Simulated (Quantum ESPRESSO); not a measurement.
# Bands by layer and vacuum level of monolayer T-CdI2, part 4 of 5

Aim: the bands that angle-resolved photoemission would see on monolayer T-CdI2, and the vacuum level. Spin–orbit coupling is left out of the bands unless a step names it.

Quantum ESPRESSO 7.5; DFT, PBEsol, plane waves, ultrasoft GBRV pseudopotentials, scalar-relativistic.

So far, gap on the k-mesh (eV): step 2 (the crystal that the slab is cut from) 2.31.

## 6. Bands by layer

The bands are solved at chosen points on the fixed potential, and their plane-wave coefficients give each state's share by layer.

Input file bands.in:

```
&control
  calculation = 'bands'
  prefix = 'pes'
  outdir = './tmp'
  pseudo_dir = './pp'
  verbosity = 'high'
/
&system
  ibrav = 0
  nat = 3
  ntyp = 2
  ecutwfc = 40.0
  ecutrho = 200.0
  occupations = 'smearing'
  nbnd = 21
  smearing = 'fd'
  degauss = 0.00147
/
&electrons
  conv_thr = 1.8e-08
  mixing_beta = 0.3
  electron_maxstep = 120
  mixing_mode = 'local-TF'
  diago_full_acc = .true.
/
ATOMIC_SPECIES
I 126.9045 i_pbesol_v1.uspp.F.UPF
Cd 112.4140 cd_pbesol_v1.uspp.F.UPF
CELL_PARAMETERS angstrom
 4.244000150 0.000000000 0.000000000
 -2.122000080 3.675410230 0.000000000
 0.000000000 0.000000000 18.418527770
ATOMIC_POSITIONS crystal
I 0.333333330 0.666666670 0.591561480
Cd 0.000000000 0.000000000 0.500000000
I 0.666666670 0.333333330 0.408438520
K_POINTS crystal
48
 0.33333333 0.33333333 0.00000000 1
 0.31666667 0.31666667 0.00000000 1
 0.30000000 0.30000000 0.00000000 1
 0.28333333 0.28333333 0.00000000 1
 0.26666667 0.26666667 0.00000000 1
 0.25000000 0.25000000 0.00000000 1
 ! [... 40 more points ...]
 0.36666667 0.26666667 0.00000000 1
 0.35000000 0.30000000 0.00000000 1
```

Command:

```
$ OMP_NUM_THREADS=1 mpirun -n 4 pw.x -nk 4 -in bands.in > bands.out
```

Output:

```text
[banner, memory and clock lines left out]
Program PWSCF v.7.5 starts

          URL

     Atomic positions and unit cell read from directory:
     ./tmp/pes.save/

     Message from routine setup:
     using ibrav=0 with symmetry is DISCOURAGED, use correct ibrav instead

     G-vector sticks info

     bravais-lattice index     =            0
     lattice parameter (alat)  =       8.0200  a.u.
     unit-cell volume          =    1938.7987 (a.u.)^3
     number of atoms/cell      =            3
     number of atomic types    =            2
     number of electrons       =        26.00
     number of Kohn-Sham states=           21
     kinetic-energy cutoff     =      40.0000  Ry
     charge density cutoff     =     200.0000  Ry
     Exchange-correlation= SLA  PW   PSX  PSC
                           (   1   4  10   8   0   0   0)

     celldm(1)=   8.019998  celldm(2)=   0.000000  celldm(3)=   0.000000
     celldm(4)=   0.000000  celldm(5)=   0.000000  celldm(6)=   0.000000

     crystal axes: (cart. coord. in units of alat)
               a(1) = (   1.000000   0.000000   0.000000 )
               a(2) = (  -0.500000   0.866025   0.000000 )
               a(3) = (   0.000000   0.000000   4.339898 )

     reciprocal axes: (cart. coord. in units 2 pi/alat)
               b(1) = (  1.000000  0.577351 -0.000000 )
               b(2) = (  0.000000  1.154701  0.000000 )
               b(3) = (  0.000000 -0.000000  0.230420 )

     PseudoPot. # 1 for I  read from file:
     ./pp/i_pbesol_v1.uspp.F.UPF
     Pseudo is Ultrasoft + core correction, Zval =  7.0
     Generated by new atomic code, or converted to UPF format
     Using radial grid of  893 points,  6 beta functions with:
                l(1) =   0
                l(2) =   0
                l(3) =   1
                l(4) =   1
                l(5) =   2
                l(6) =   2
     Q(r) pseudized with  8 coefficients,  rinner =    1.500   1.500   1.500
                                                       1.500   1.500

     PseudoPot. # 2 for Cd read from file:
     ./pp/cd_pbesol_v1.uspp.F.UPF
     Pseudo is Ultrasoft + core correction, Zval = 12.0
     Generated by new atomic code, or converted to UPF format
     Using radial grid of  889 points,  6 beta functions with:
                l(1) =   0
                l(2) =   0
                l(3) =   1
                l(4) =   1
                l(5) =   2
                l(6) =   2
     Q(r) pseudized with  6 coefficients,  rinner =    1.000   1.000   1.000
                                                       1.000   1.000

     atomic species   valence    mass     pseudopotential
     I                 7.00   126.90450     I ( 1.00)
     Cd               12.00   112.41400     Cd( 1.00)

     12 Sym. Ops., with inversion, found

                                    s                        frac. trans.

      isym =  1     identity

 cryst.   s( 1) = (     1          0          0      )
                  (     0          1          0      )
                  (     0          0          1      )

 cart.    s( 1) = (  1.0000000 -0.0000000  0.0000000 )
                  (  0.0000000  1.0000000  0.0000000 )
                  (  0.0000000  0.0000000  1.0000000 )

      isym =  2     180 deg rotation - cart. axis [1,0,0]

 cryst.   s( 2) = (     1          0          0      )
                  (    -1         -1          0      )
                  (     0          0         -1      )

 cart.    s( 2) = (  1.0000000  0.0000000  0.0000000 )
                  (  0.0000000 -1.0000000  0.0000000 )
                  (  0.0000000  0.0000000 -1.0000000 )

      isym =  3     120 deg rotation - cryst. axis [0,0,1]

 cryst.   s( 3) = (     0          1          0      )
                  (    -1         -1          0      )
                  (     0          0          1      )

 cart.    s( 3) = ( -0.5000000 -0.8660258  0.0000000 )
                  (  0.8660250 -0.5000000  0.0000000 )
                  (  0.0000000  0.0000000  1.0000000 )

      isym =  4     120 deg rotation - cryst. axis [0,0,-1]

 cryst.   s( 4) = (    -1         -1          0      )
                  (     1          0          0      )
                  (     0          0          1      )

 cart.    s( 4) = ( -0.5000000  0.8660258  0.0000000 )
                  ( -0.8660250 -0.5000000  0.0000000 )
                  (  0.0000000  0.0000000  1.0000000 )

      isym =  5     180 deg rotation - cryst. axis [0,1,0]

 cryst.   s( 5) = (    -1         -1          0      )
[...]
cart.    s( 5) = ( -0.5000000 -0.8660258  0.0000000 )
[...]
isym =  6     180 deg rotation - cryst. axis [1,1,0]

 cryst.   s( 6) = (     0          1          0      )
[...]
cart.    s( 6) = ( -0.5000000  0.8660258  0.0000000 )
[...]
isym =  7     inversion

 cryst.   s( 7) = (    -1          0          0      )
[...]
cart.    s( 7) = ( -1.0000000  0.0000000  0.0000000 )
[...]
isym =  8     inv. 180 deg rotation - cart. axis [1,0,0]

 cryst.   s( 8) = (    -1          0          0      )
[...]
cart.    s( 8) = ( -1.0000000 -0.0000000  0.0000000 )
[...]
isym =  9     inv. 120 deg rotation - cryst. axis [0,0,1]

 cryst.   s( 9) = (     0         -1          0      )
[...]
cart.    s( 9) = (  0.5000000  0.8660258  0.0000000 )
[...]
isym = 10     inv. 120 deg rotation - cryst. axis [0,0,-1]

 cryst.   s(10) = (     1          1          0      )
[...]
cart.    s(10) = (  0.5000000 -0.8660258  0.0000000 )
[...]
isym = 11     inv. 180 deg rotation - cryst. axis [0,1,0]

 cryst.   s(11) = (     1          1          0      )
                  (     0         -1          0      )
                  (     0          0          1      )

 cart.    s(11) = (  0.5000000  0.8660258  0.0000000 )
                  (  0.8660250 -0.5000000  0.0000000 )
                  (  0.0000000  0.0000000  1.0000000 )

      isym = 12     inv. 180 deg rotation - cryst. axis [1,1,0]

 cryst.   s(12) = (     0         -1          0      )
                  (    -1          0          0      )
                  (     0          0          1      )

 cart.    s(12) = (  0.5000000 -0.8660258  0.0000000 )
                  ( -0.8660250 -0.5000000  0.0000000 )
                  (  0.0000000  0.0000000  1.0000000 )

   Cartesian axes

     site n.     atom                  positions (alat units)
         1        I      tau(   1) = (  -0.0000000   0.5773500   2.5673165  )
[...]
k(   11) = (   0.1666667   0.2886753   0.0000000), wk =   0.0416667
        k(   12) = (   0.1500000   0.2598077   0.0000000), wk =   0.0416667
        k(   13) = (   0.1333333   0.2309402   0.0000000), wk =   0.0416667
        k(   14) = (   0.1166667   0.2020727   0.0000000), wk =   0.0416667
        k(   15) = (   0.1000000   0.1732052   0.0000000), wk =   0.0416667
        k(   16) = (   0.0833333   0.1443376   0.0000000), wk =   0.0416667
[...]
cryst. coord.
[...]
k(   41) = (   0.4666667   0.0666667   0.0000000), wk =   0.0416667
        k(   42) = (   0.4500000   0.1000000   0.0000000), wk =   0.0416667
        k(   43) = (   0.4333333   0.1333333   0.0000000), wk =   0.0416667
        k(   44) = (   0.4166667   0.1666667   0.0000000), wk =   0.0416667
        k(   45) = (   0.4000000   0.2000000   0.0000000), wk =   0.0416667
        k(   46) = (   0.3833333   0.2333333   0.0000000), wk =   0.0416667
        k(   47) = (   0.3666667   0.2666667   0.0000000), wk =   0.0416667
        k(   48) = (   0.3500000   0.3000000   0.0000000), wk =   0.0416667

     Dense  grid:    92509 G-vectors     FFT dimensions: (  40,  40, 160)

     Smooth grid:    66063 G-vectors     FFT dimensions: (  36,  36, 144)

     Dynamical RAM for                 wfc:       2.65 MB

     Dynamical RAM for     wfc (w. buffer):       2.65 MB

     Dynamical RAM for           str. fact:       2.82 MB

     Dynamical RAM for           local pot:       0.00 MB

     Dynamical RAM for          nlocal pot:       6.82 MB

     Dynamical RAM for                qrad:       2.27 MB

     Dynamical RAM for          rho,v,vnew:      10.09 MB

     Dynamical RAM for           G-vectors:       5.80 MB

     Dynamical RAM for          h,s,v(r/c):       0.08 MB

     Dynamical RAM for          <psi|beta>:       0.02 MB

     Dynamical RAM for                 psi:       5.31 MB

     Dynamical RAM for                hpsi:       5.31 MB

     Dynamical RAM for                spsi:       5.31 MB

     Dynamical RAM for      wfcinit/wfcrot:       5.32 MB

     Dynamical RAM for           addusdens:      67.40 MB

     Check: negative core charge=   -0.000002

     The potential is recalculated from file :
     ./tmp/pes.save/charge-density

     negative rho (up, down):  2.095E-02 0.000E+00
     Starting wfcs are   17 randomized atomic wfcs +    4 random wfcs

     Band Structure Calculation
     Davidson diagonalization with overlap

     Computing kpt #:     1  of    12 on this pool

     Computing kpt #:     2  of    12 on this pool

     Computing kpt #:     3  of    12 on this pool

     Computing kpt #:     4  of    12 on this pool

     Computing kpt #:     5  of    12 on this pool

     Computing kpt #:     6  of    12 on this pool

     Computing kpt #:     7  of    12 on this pool

     Computing kpt #:     8  of    12 on this pool

     Computing kpt #:     9  of    12 on this pool

     Computing kpt #:    10  of    12 on this pool

     Computing kpt #:    11  of    12 on this pool

     Computing kpt #:    12  of    12 on this pool

     ethr =  6.92E-11,  avg # of iterations = 57.2

     End of band structure calculation

          k = 0.3333 0.5774 0.0000 (  8268 PWs)   bands (ev):

   -13.8884 -13.8884  -9.8274  -9.8274  -9.7569  -9.7415  -9.7415  -6.3177
    -4.9200  -4.9200  -4.5940  -3.0873  -3.0873   0.6743   3.6728   3.6728
     5.1507   5.3373   5.7221   5.8535   5.8535

          k = 0.3167 0.5485 0.0000 (  8272 PWs)   bands (ev):

   -13.8932 -13.8870  -9.8358  -9.8253  -9.7620  -9.7442  -9.7296  -6.3179
    -4.9460  -4.9121  -4.5468  -3.1382  -3.0357   0.6722   3.6165   3.7214
     5.1071   5.2940   5.6995   5.8141   5.8824

          k = 0.3000 0.5196 0.0000 (  8292 PWs)   bands (ev):

   -13.9043 -13.8868  -9.8502  -9.8268  -9.7696  -9.7404  -9.7174  -6.3155
    -5.0006  -4.8761  -4.4417  -3.1905  -2.9826   0.6701   3.5415   3.7764
     5.0065   5.2067   5.6548   5.6933   5.8984

          k = 0.2833 0.4907 0.0000 (  8284 PWs)   bands (ev):

   -13.9225 -13.8879  -9.8676  -9.8299  -9.7755  -9.7366  -9.7081  -6.3062
    -5.0444  -4.8186  -4.3146  -3.2396  -2.9328   0.6728   3.4622   3.8266
     4.8798   5.1063   5.5351   5.5562   5.8982

          k = 0.2667 0.4619 0.0000 (  8286 PWs)   bands (ev):

   -13.9478 -13.8905  -9.8853  -9.8334  -9.7804  -9.7344  -9.7036  -6.2867
    -5.0628  -4.7470  -4.1788  -3.2800  -2.8899   0.6830   3.3908   3.8589
     4.7459   4.9982   5.3869   5.3938   5.8560

          k = 0.2500 0.4330 0.0000 (  8294 PWs)   bands (ev):

   -13.9803 -13.8945  -9.9019  -9.8368  -9.7851  -9.7341  -9.7050  -6.2555
    -5.0501  -4.6682  -4.0400  -3.3056  -2.8568   0.7017   3.3353   3.8593
     4.6150   4.8826   5.2015   5.2727   5.7235

          k = 0.2333 0.4041 0.0000 (  8298 PWs)   bands (ev):

   -14.0194 -13.9000  -9.9164  -9.8401  -9.7898  -9.7360  -9.7122  -6.2127
    -5.0041  -4.5884  -3.9017  -3.3102  -2.8351   0.7289   3.2995   3.8164
     4.4882   4.7656   5.0100   5.1902   5.5406

          k = 0.2167 0.3753 0.0000 (  8296 PWs)   bands (ev):

   -14.0641 -13.9069  -9.9287  -9.8434  -9.7948  -9.7398  -9.7246  -6.1601
    -4.9246  -4.5108  -3.7672  -3.2897  -2.8254   0.7641   3.2835   3.7278
     4.3586   4.6493   4.8447   5.1324   5.3493

          k = 0.2000 0.3464 0.0000 (  8274 PWs)   bands (ev):

[...]
4.2145   4.5240   4.7271   5.1048   5.1684

          k = 0.1833 0.3175 0.0000 (  8278 PWs)   bands (ev):

[...]
4.0544   4.3840   4.6627   5.0097   5.1080

          k = 0.1667 0.2887 0.0000 (  8270 PWs)   bands (ev):

[...]
3.8923   4.2345   4.6288   4.8924   5.1198

          k = 0.1500 0.2598 0.0000 (  8266 PWs)   bands (ev):

[...]
3.7514   4.0841   4.5740   4.8560   5.1007

          k = 0.1333 0.2309 0.0000 (  8268 PWs)   bands (ev):

[...]
3.6543   3.9398   4.4771   4.9038   5.0309

          k = 0.1167 0.2021 0.0000 (  8262 PWs)   bands (ev):

[...]
3.5973   3.8071   4.3569   4.9274   4.9947

          k = 0.1000 0.1732 0.0000 (  8242 PWs)   bands (ev):

[...]
3.5570   3.6911   4.2208   4.8111   5.1015

          k = 0.0833 0.1443 0.0000 (  8230 PWs)   bands (ev):

[...]
3.5198   3.5977   4.0781   4.6939   5.2068

[...]
k = 0.4667 0.3464 0.0000 (  8286 PWs)   bands (ev):

[...]
3.8689   4.2872   5.7107   5.7460   6.0820

          k = 0.4500 0.3753 0.0000 (  8292 PWs)   bands (ev):

[...]
3.9467   4.1417   5.7481   5.7852   6.1926

          k = 0.4333 0.4041 0.0000 (  8294 PWs)   bands (ev):

[...]
4.0219   4.1240   5.7968   5.8263   6.2637

          k = 0.4167 0.4330 0.0000 (  8294 PWs)   bands (ev):

[...]
4.1664   4.3034   5.8506   5.8642   6.1913

          k = 0.4000 0.4619 0.0000 (  8302 PWs)   bands (ev):

   -13.9121 -13.9013  -9.8904  -9.8485  -9.7680  -9.7436  -9.6681  -6.3527
    -5.2263  -4.6170  -4.2236  -3.1436  -2.9478   0.5305   3.4915   3.7260
     4.3742   4.5346   5.8896   5.8929   6.0806

          k = 0.3833 0.4907 0.0000 (  8304 PWs)   bands (ev):

   -13.9021 -13.8974  -9.8699  -9.8385  -9.7657  -9.7485  -9.6870  -6.3368
    -5.1400  -4.7395  -4.3278  -3.1686  -2.9704   0.6046   3.6120   3.6611
     4.6322   4.7979   5.8668   5.8916   5.9917

          k = 0.3667 0.5196 0.0000 (  8292 PWs)   bands (ev):

   -13.8940 -13.8938  -9.8507  -9.8304  -9.7629  -9.7511  -9.7069  -6.3253
    -5.0488  -4.8339  -4.4435  -3.1617  -3.0016   0.6491   3.6342   3.6781
     4.8935   5.0631   5.7676   5.8697   5.9517

          k = 0.3500 0.5485 0.0000 (  8280 PWs)   bands (ev):

   -13.8907 -13.8890  -9.8357  -9.8260  -9.7594  -9.7492  -9.7263  -6.3192
    -4.9644  -4.8946  -4.5468  -3.1317  -3.0410   0.6695   3.6407   3.6965
     5.0871   5.2677   5.7148   5.8498   5.8924

     XML data file, pseudopotentials, collected wavefunctions

                                        0.00s GPU  (     725 calls)
```

It took 2.4 min on 4 MPI ranks of Intel Xeon at 2.50GHz (Skylake/Cascade Lake), shared host; 9.6 min of CPU time.

A(k,E), total over k along the path and E. Zero: valence-band maximum.

Ten even steps from '_' (0.0 eV⁻¹) to '@' (4.4 eV⁻¹), each cell a mean:
```
**++====++++**++****%%@@@@@@%%####**==--------==--..--++****
________....::++**==------------::..........____..--..______
__________________::--..__..----::::::..::::::::..__________
______________________::--::________________________________
__________..::::::..__________..::..________________________
::::::::::....____..----::----::....::--..________..::--::::
________________________________________..::------..________
____________________________________________________________
____________________________________________________________
____________________________________________________________
______..........--==**######++------------------::..________
****++++++++##%%####@@%%%%%%@@@@%%++==----------==++********
____..::----::::**++..........--==++**++====----::..________
::----------++++..______________..--::..::------==++++==--::
##****++==--..______________________::--::__________..==**##
________________..................______..::--------::..____
::::::------::::::::..::::::..::::::::----::::......::::::::
____________________________________________............____
____________________________________________________________
____________________________________________________________
____________________________________________________________
____________________________________________________________
```
Columns: k along the path (Å⁻¹) from 0 to 2.34; rows upwards: E (eV) from -6.84 to 6.31.

A(k,E), top over k along the path and E. Zero: valence-band maximum.

Ten even steps from '0' (0.00 eV⁻¹) to '9' (1.48 eV⁻¹), each cell a mean:
```
443344544456665455333334313444
000011245322122211111000121000
000000000121002222111222100000
000000000001220000000000000000
000001111100000111000000000000
222211000122122101121000012222
000000000000000000001122210000
000000000000000000000000000000
000000000000000000000000000000
000000000000000000000000000000
000011113567886433333333210000
665556787798889985333333466666
001233226511111345654333210000
233323550000000012212333455432
765443100000000000122000001467
000000000111111100001232332100
112222211111111111222211111111
000000000000000000000011111000
000000000000000000000000000000
000000000000000000000000000000
000000000000000000000000000000
000000000000000000000000000000
```
Columns: k along the path (Å⁻¹) from 0 to 2.34; rows upwards: E (eV) from -6.84 to 6.31.

A(k,E), middle over k along the path and E. Zero: valence-band maximum.

Ten even steps from '0' (0.00 eV⁻¹) to '9' (0.95 eV⁻¹), each cell a mean:
```
876555532359996322222222214788
000111244321012210110000121000
000000000110001222111111100000
000000000001110000000000000000
000012333200000122000000000000
333322100133233212332000013333
000000000000000000001333320000
000000000000000000000000000000
000000000000000000000000000000
000000000000000000000000000000
000000000111211000000000000000
222111222233223332211111111222
000011013200000111221111100000
001122320000000001101122233210
443321000000000000121000000244
000000001111111111000111111100
222233332222222223333211112222
000000000000000000000011111100
000000000000000000000000000000
000000000000000000000000000000
000000000000000000000000000000
000000000000000000000000000000
```
Columns: k along the path (Å⁻¹) from 0 to 2.34; rows upwards: E (eV) from -6.84 to 6.31.

Peaks of A(k,E) at the labelled points: for each region the eleven nearest the zero at most, each over 6 % of that point's highest, and the highest may be left out; weight and spread sum the levels within three half widths or 0.3 eV, so near peaks share levels. Peaks of the spectral function, the first 40 of 68 rows:

```tsv
point	weight on	E (eV)	A (1/eV)	weight near the peak	rms spread of levels (eV)
K	total	-3.8	3.99	1	0
K	total	-2.4	8.181	2	0
K	total	-2.08	4.424	1	0
K	total	-0.56	7.981	2	0
K	total	3.2	3.991	1	0
K	total	6.2	7.955	2	0
K	top	-3.8	0.911	0.227	0
K	top	-2.4	2.432	0.59	0
K	top	-2.08	1.619	0.375	0
K	top	-0.56	2.66	0.667	0
K	top	3.2	1.08	0.27	0
K	top	6.2	1.996	0.502	0
K	middle	-3.8	0.874	0.22	0
K	middle	-2.4	1.233	0.309	0
K	middle	-0.56	0.702	0.176	0
K	middle	3.2	0.981	0.246	0
K	middle	6.2	2.283	0.574	0
Γ	total	-3.32	3.996	1	0
Γ	total	-0.82	4.249	1	0
Γ	total	-0.32	8.516	2	0
Γ	total	0	8.46	2	0
Γ	total	2.9	4.015	1	0
Γ	total	4.38	4.029	1	0
Γ	total	5.7	4.564	2	0.119
Γ	total	5.92	4.984	4	0.22
Γ	total	6.22	8.354	3	0.136
Γ	top	-3.32	0.975	0.244	0
Γ	top	-0.82	1.267	0.294	0
Γ	top	-0.32	3.014	0.708	0
Γ	top	0	3.087	0.732	0
Γ	top	2.9	0.89	0.221	0
Γ	top	4.38	1.09	0.271	0
Γ	top	5.7	0.779	0.473	0.111
Γ	top	5.92	1.437	0.805	0.199
Γ	top	6.22	1.435	0.653	0.144
Γ	middle	-3.32	1.079	0.271	0
Γ	middle	-0.82	0.445	0.108	0
Γ	middle	-0.32	0.447	0.103	0
Γ	middle	0	0.465	0.109	0
Γ	middle	2.9	0.861	0.215	0
```

States with weight above 0.08 nearest the zero at K of the zone, within the window kept, -7.1 to 6.3 eV (levels that the program groups as degenerate share a row):

```tsv
E (eV)	weight, total	weight, top	weight, middle
-3.80	1.00	0.23	0.22
-2.40	2.00	0.59	0.31
-2.07	1.00	0.38	0.02
-0.57	2.00	0.67	0.18
3.19	1.00	0.27	0.25
6.19	2.00	0.50	0.57
```

States with weight above 0.08 nearest the zero at Γ of the zone, within the window kept, -7.1 to 6.3 eV (levels that the program groups as degenerate share a row):

```tsv
E (eV)	weight, total	weight, top	weight, middle
-3.33	1.00	0.24	0.27
-0.82	1.00	0.29	0.11
-0.32	2.00	0.71	0.10
0.00	2.00	0.73	0.11
2.90	1.00	0.22	0.21
4.38	1.00	0.27	0.12
5.68	1.00	0.15	0.02
5.92	1.00	0.32	0.03
6.21	2.00	0.33	0.68
```

States with weight above 0.08 nearest the zero at M of the zone, within the window kept, -7.1 to 6.3 eV (levels that the program groups as degenerate share a row):

```tsv
E (eV)	weight, total	weight, top	weight, middle
-7.09	1.00	0.07	0.60
-3.91	1.00	0.24	0.21
-2.97	1.00	0.32	0.11
-1.53	1.00	0.30	0.14
-1.42	1.00	0.32	0.10
-0.42	1.00	0.30	0.11
-0.18	1.00	0.40	0.02
2.48	1.00	0.24	0.25
5.05	1.00	0.29	0.12
6.30	1.00	0.32	0.15
```

(Part 4 of 5 ends here.)

[Logs are printed without paths, hosts, clocks, repeated set-up lines and the standing remarks that a program may print on its own settings, such as how far it seeks lower states.]

[Hosts, paths, dates, database ids (printed as entryN), source tags and the programs' standing remarks are cut or masked in the printed files.]

[Maps of the electrostatic potential energy from the unnamed code leave out the sawtooth potential of an applied field or a dipole correction, so their vacuum need not be flat; work functions include it.]
